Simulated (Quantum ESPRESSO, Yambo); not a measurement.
AlAs (F-43m), treated twice.

Symmetry: F-43m, No. 216, cubic system. Conventional cell: a = 5.661 Å, b = 5.661 Å, c = 5.661 Å, α = 90.00°, β = 90.00°, γ = 90.00°. Al has 4 As at 2.45 Å nearest. Nearest to As lie 4 Al at 2.45 Å. Farther neighbours are not listed.

```
Al As
1.0
     0.00000    2.83040    2.83040
     2.83040    0.00000    2.83040
     2.83040    2.83040    0.00000
Al As
1 1
Direct
  0.00000 0.00000 0.00000
  0.25000 0.25000 0.25000
```

The cell and positions come from the Crystallography Open Database and are kept as given unless a step says otherwise.

The first (Yambo, G0W0 on PBE, norm-conserving files, 4×4×4 mesh, 231 bands, screening to 231.3 eV, Godby-Needs plasmon pole) moved the gap on the mesh from 1.44 eV to 2.05 eV.

Q: What gap does the second give (Yambo, one-shot Hartree-Fock on PBE, norm-conserving files, 4×4×4 mesh, 231 bands, static)?

6.93 eV, that is +4.88 eV from the first. Without screening, exchange opens the gap far too much.

The 4×4×4 mesh is coarse for this cell, which bears on the long-range parts of exchange and screening.

The many-body steps are scalar-relativistic: spin-orbit coupling is not in them.

Wall times in the study that this comes from, which may hold more runs than are used here (AlAs, 2 atoms, cutoff 100 Ry), all on 8 MPI ranks of Arm Neoverse V1, shared host:

| program | run | level | k-mesh | bands | wall time |
| --- | --- | --- | --- | --- | --- |
| Quantum ESPRESSO's pw.x | SCF | PBE | 6×6×6 | – | 9.3 s |
| Quantum ESPRESSO's pw.x | states at fixed density | PBE | 4×4×4 | 548 | 1.9 min |

Each time is that of one step. Some steps read the files of earlier runs, which need not all be listed here.

[Paths, hosts, dates, memory and timing lines, banners, echoed tables and standing remarks are left out of the program output.]

[Logs are printed without paths, hosts, clocks, repeated set-up lines and the standing remarks that a program may print on its own settings, such as how far it seeks lower states.]

[Runs of the session that timed out or met a known fault of the program may be left out.]

[Hosts, paths, dates, database ids (printed as entryN), source tags and the programs' standing remarks are cut or masked in the printed files.]

[This study's Quantum ESPRESSO runs used version 7.5.]
